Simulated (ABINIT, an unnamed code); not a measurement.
# CsI (Pm-3m): one start, several treatments of the self-energy, part 2 of 2

Aim: compare treatments of exchange, screening and correlation for the gap of CsI (Pm-3m).

ABINIT 10.8.3; PBE and many-body steps on it, plane waves. Known limits of the many-body steps: not at the basis limit; no spin-orbit coupling.

So far. Step 3 (Screening, 4×4×4 mesh, 194 bands, screening to 212.2 eV): Local fields lower ε∞ by 18 %. Step 4 (G0W0, Godby-Needs plasmon pole): The gap on the mesh goes from 3.88 eV to 5.66 eV, a correction of +1.78 eV.

## 5. G0W0, von der Linden-Horsch plasmon pole

Level of this step: G0W0 on PBE, plane waves, norm-conserving pseudopotentials (ABINIT).

The input, run.abi:

```
acell 3*1.0 Angstrom
rprim 
  4.566700000000 0.000000000000 0.000000000000
  0.000000000000 4.566700000000 0.000000000000
  0.000000000000 0.000000000000 4.566700000000
ntypat 2
znucl 55 53
natom 2
typat 1 2
xred 
  0.000000000000 0.000000000000 0.000000000000
  0.500000000000 0.500000000000 0.500000000000
pp_dirpath "pseudos"
pseudos "Cs.upf, I.upf"
ecut 31
ngkpt 4 4 4
nshiftk 1
shiftk 0 0 0
kptopt 1
chksymbreak 0
istwfk *1
occopt 1
irdwfk 1
optdriver 4
nband 194
gwcalctyp 0
ecutsigx 31
symsigma 1
nkptgw 2
kptgw 
  0.5000000000 0.5000000000 0.0000000000
  0.0000000000 0.0000000000 0.0000000000
bdgw 
  6 10
  6 11
ecuteps 7.8
irdscr 1
ppmodel 3
indata_prefix "in"
outdata_prefix "out"
tmpdata_prefix "tmp"
```

Run with:

```sh
OMP_NUM_THREADS=1 mpirun -n 4 abinit run.abi > log
```

Numbers of over 12 decimals in the logs are rounded to 6 here.

Output:

```text
.Version 10.8.3 of ABINIT. v10.8.2 released Aug 2026.

 Symmetries : space group Pm -3 m (#221); Bravais cP (primitive cubic)
[... echo of the input left out ...]
== DATASET  1 ==================================================================
-   mpi_nproc: 4, omp_nthreads: 1 (-1 if OMP is not activated)

--- !DatasetInfo
iteration_state: {dtset: 1, }
dimensions: {natom: 2, nkpt: 10, mband: 194, nsppol: 1, nspinor: 1, nspden: 1, mpw: 5400, }
cutoff_energies: {ecut:  31.0, pawecutdg:  -1.0, }
electrons: {nelect:   1.60000000E+01, charge:   0.00000000E+00, occopt:   1.00000000E+00, tsmear:   1.00000000E-02, }

 SIGMA: Calculation of the GW corrections

 Based on a program developped by R.W. Godby, V. Olevano, G. Onida, and L. Reining.
 Incorporated in ABINIT by V. Olevano, G.-M. Rignanese, and M. Torrent.
.Using double precision arithmetic ; gwpc =  8

[... cell and pseudopotentials left out ...]
--------------------------------------------------------------------------------

 ==== K-mesh for the wavefunctions ====
 Number of points in the irreducible wedge :    10
[... list of points left out ...]
 Together with 48 symmetry operations and time-reversal symmetry
 yields    64 points in the full Brillouin Zone.

 ==== Q-mesh for screening function ====
 Number of points in the irreducible wedge :    10
[... list of points left out ...]
 Together with 48 symmetry operations and time-reversal symmetry
 yields    64 points in the full Brillouin Zone.

 vcoul_init : cutoff-mode = AUXILIARY_FUNCTION
 q-points for optical limit:   1
     1)      0.000010    0.000020    0.000030
 setmesh: FFT mesh size selected  =    45x   45x   45
          total number of points  =        91125

 Number of electrons calculated from density =   16.0000; Expected =   16.0000
[...]
number of omega for Sigma on real axis              0
 max omega for Sigma on real axis  [eV]           0.00
 zcut for avoiding poles [eV]                     0.10

 EPSILON^-1 parameters (SCR file):
 dimension of the eps^-1 matrix on file            691
 dimension of the eps^-1 matrix used               691
 number of plane-waves for wavefunctions          5257
 number of bands                                   194
 number of q-points in IBZ                          10
 number of frequencies                               2
 number of real frequencies                          1
 number of imag frequencies                          1

 matrix elements of self-energy operator (all in [eV])

 Perturbative Calculation

--- !SelfEnergy_ee
iteration_state: {dtset: 1, }
kpoint     : [   0.500,    0.500,    0.000, ]
spin       : 1
KS_gap     :    4.255
QP_gap     :    6.157
Delta_QP_KS:    1.902
data: !SigmaeeData |
     Band     E0 <VxcDFT>   SigX SigC(E0)      Z dSigC/dE  Sig(E)    E-E0       E
        6   0.521 -10.693 -14.016   1.153   0.842  -0.187 -12.521  -1.828  -1.307
        7   0.521 -10.693 -14.016   1.153   0.842  -0.187 -12.521  -1.828  -1.307
        8   1.377 -11.175 -14.175   1.019   0.842  -0.188 -12.842  -1.667  -0.290
[...]
--- !SelfEnergy_ee
iteration_state: {dtset: 1, }
kpoint     : [   0.000,    0.000,    0.000, ]
spin       : 1
KS_gap     :    3.968
QP_gap     :    5.856
Delta_QP_KS:    1.888
data: !SigmaeeData |
     Band     E0 <VxcDFT>   SigX SigC(E0)      Z dSigC/dE  Sig(E)    E-E0       E
[...]
10   5.570  -6.929  -3.251  -3.388   0.874  -0.145  -6.676   0.253   5.823
       11   5.570  -6.929  -3.251  -3.388   0.874  -0.145  -6.676   0.253   5.823

== END DATASET(S) ==============================================================
================================================================================

 -outvars: echo values of variables after computation  --------
           etotal      0.0000000000E+00
            nband         194
             nkpt          10
          spgroup         221
 [... the other variables as echoed above ...]

 Calculation completed.
```

Numbers from this step:

```yaml
g0w0_gap_on_the_points_computed: 5.755 eV
starting_gap_on_the_mesh: 3.883 eV
k_of_the_valence_top: 0.5, 0.5, 0
k_of_the_conduction_bottom: 0, 0, 0
z_at_the_valence_top: 0.842
z_at_the_conduction_bottom: 0.875
least_direct_g0w0_gap_on_the_computed_points: 5.856 eV
```

Against G0W0 in ABINIT (4×4×4 mesh, 194 bands, screening to 212.2 eV, Godby-Needs plasmon pole), the gap moves by +0.095 eV.

## 6. G0W0, Hybertsen-Louie plasmon pole

Changes to run.abi since step 5:

```diff
@@ -37,3 +37,3 @@
 irdscr 1
-ppmodel 3
+ppmodel 2
 indata_prefix "in"
```

Output:

```text
.Version 10.8.3 of ABINIT. v10.8.2 released Aug 2026.

 Symmetries : space group Pm -3 m (#221); Bravais cP (primitive cubic)
[... echo of the input left out ...]
== DATASET  1 ==================================================================
-   mpi_nproc: 4, omp_nthreads: 1 (-1 if OMP is not activated)

--- !DatasetInfo
iteration_state: {dtset: 1, }
dimensions: {natom: 2, nkpt: 10, mband: 194, nsppol: 1, nspinor: 1, nspden: 1, mpw: 5400, }
cutoff_energies: {ecut:  31.0, pawecutdg:  -1.0, }
[...]
Band     E0 <VxcDFT>   SigX SigC(E0)      Z dSigC/dE  Sig(E)    E-E0       E
[...]
10   5.570  -6.929  -3.251  -3.278   0.856  -0.168  -6.586   0.343   5.913
       11   5.570  -6.929  -3.251  -3.278   0.856  -0.168  -6.586   0.343   5.913

== END DATASET(S) ==============================================================
================================================================================

 -outvars: echo values of variables after computation  --------
           etotal      0.0000000000E+00
            nband         194
             nkpt          10
          spgroup         221
 [... the other variables as echoed above ...]

 Calculation completed.
```

This step gave:

- G0W0 gap on the points computed: 5.781 eV
- starting gap on the mesh: 3.883 eV
- k of the valence top: 0.5, 0.5, 0
- k of the conduction bottom: 0, 0, 0
- least direct G0W0 gap on the computed points: 5.879 eV

Against G0W0 in ABINIT (4×4×4 mesh, 194 bands, screening to 212.2 eV, Godby-Needs plasmon pole), the gap moves by +0.121 eV.

## 7. One-shot Hartree-Fock

This step: one-shot Hartree-Fock on PBE, plane waves, norm-conserving pseudopotentials.

Changes to run.abi since step 6:

```diff
@@ -24,4 +24,4 @@
 optdriver 4
-nband 194
-gwcalctyp 0
+nband 12
+gwcalctyp 5
 ecutsigx 31
@@ -35,5 +35,4 @@
   6 11
-ecuteps 7.8
-irdscr 1
-ppmodel 2
+ixc_sigma 40
+fftgw 31
 indata_prefix "in"
```

Output:

```text
.Version 10.8.3 of ABINIT. v10.8.2 released Aug 2026.

 Symmetries : space group Pm -3 m (#221); Bravais cP (primitive cubic)
[... echo of the input left out ...]
== DATASET  1 ==================================================================
-   mpi_nproc: 4, omp_nthreads: 1 (-1 if OMP is not activated)

--- !DatasetInfo
iteration_state: {dtset: 1, }
dimensions: {natom: 2, nkpt: 10, mband: 12, nsppol: 1, nspinor: 1, nspden: 1, mpw: 5400, }
cutoff_energies: {ecut:  31.0, pawecutdg:  -1.0, }
[...]
Band     E0 <VxcDFT>   SigX SigC(E0)      Z dSigC/dE  Sig(E)    E-E0       E
[...]
10   5.570  -6.929  -3.251   0.000   1.000   0.000  -3.251   3.678   9.248
       11   5.570  -6.929  -3.251   0.000   1.000   0.000  -3.251   3.678   9.248

== END DATASET(S) ==============================================================
================================================================================

 -outvars: echo values of variables after computation  --------
           etotal      0.0000000000E+00
            nband          12
             nkpt          10
          spgroup         221
 [... the other variables as echoed above ...]

 Calculation completed.
```

Numbers from this step:

| Item | Value |
| --- | --- |
| quasiparticle gap on the points computed | 10.58 eV |
| starting gap on the mesh | 3.883 eV |
| k of the valence top | 0.5, 0.5, 0 |
| k of the conduction bottom | 0, 0, 0 |
| least direct quasiparticle gap on the computed points | 10.69 eV |

Against G0W0 in ABINIT (4×4×4 mesh, 194 bands, screening to 212.2 eV, Godby-Needs plasmon pole), the gap moves by +4.921 eV.

## 8. The runs together

| run | mesh | bands | screening cutoff (eV) | DFT gap (eV) | gap on the mesh (eV) | direct (eV) | ε∞ used |
| --- | --- | --- | --- | --- | --- | --- | --- |
| G0W0, Godby-Needs plasmon pole | 4×4×4 | 194 | 212.2 | 3.883 | 5.660 | 5.758 | 3.12 |
| G0W0, von der Linden-Horsch plasmon pole | 4×4×4 | 194 | 212.2 | 3.883 | 5.755 | 5.856 | 3.12 |
| G0W0, Hybertsen-Louie plasmon pole | 4×4×4 | 194 | 212.2 | 3.883 | 5.781 | 5.879 | 3.12 |
| one-shot Hartree-Fock | 4×4×4 | - | - | 3.883 | 10.581 | 10.690 | - |

## 9. What came out

```yaml
g0w0_godby_needs_plasmon_pole: 5.660 eV
g0w0_von_der_linden_horsch_plasmon_pole: 5.755 eV
g0w0_hybertsen_louie_plasmon_pole: 5.781 eV
one_shot_hartree_fock: 10.581 eV
known_limits: not at the basis limit; no spin-orbit coupling
```

What this shows: G0W0, von der Linden-Horsch plasmon pole: +0.095 eV against G0W0, Godby-Needs plasmon pole. G0W0, Hybertsen-Louie plasmon pole: +0.121 eV against G0W0, Godby-Needs plasmon pole. One-shot Hartree-Fock: +4.921 eV against G0W0, Godby-Needs plasmon pole. Bare exchange alone opens the gap to 10.58 eV; against G0W0, correlation takes back 4.92 eV. Bands and cutoff are finite, so the gap is not at the basis limit. The miss can reach some tenths of an eV and take either sign; the mesh is an error of its own. In the G0W0 runs levels were corrected at 2 k points alone, so a gap called «on the mesh» is the least over those, and an edge elsewhere would be missed. The many-body steps are scalar-relativistic: spin-orbit coupling is not in them.

[Paths, hosts, dates, memory and timing lines, banners, echoed tables and standing remarks are left out of the program output.]

[Logs are printed without paths, hosts, clocks, repeated set-up lines and the standing remarks that a program may print on its own settings, such as how far it seeks lower states.]

[Runs of the session that timed out or met a known fault of the program may be left out.]

[Hosts, paths, dates, database ids (printed as entryN), source tags and the programs' standing remarks are cut or masked in the printed files.]

[G0W0 gaps are taken among the corrected bands and points alone; a level outside them can change the order at an edge.]

[Where the unnamed code stands beside ABINIT at settings called matched, ABINIT's density can come from a denser mesh and the files from another edition; pairs whose starting gaps differed by over 0.03 eV were left out, so agreement reads better than it is.]
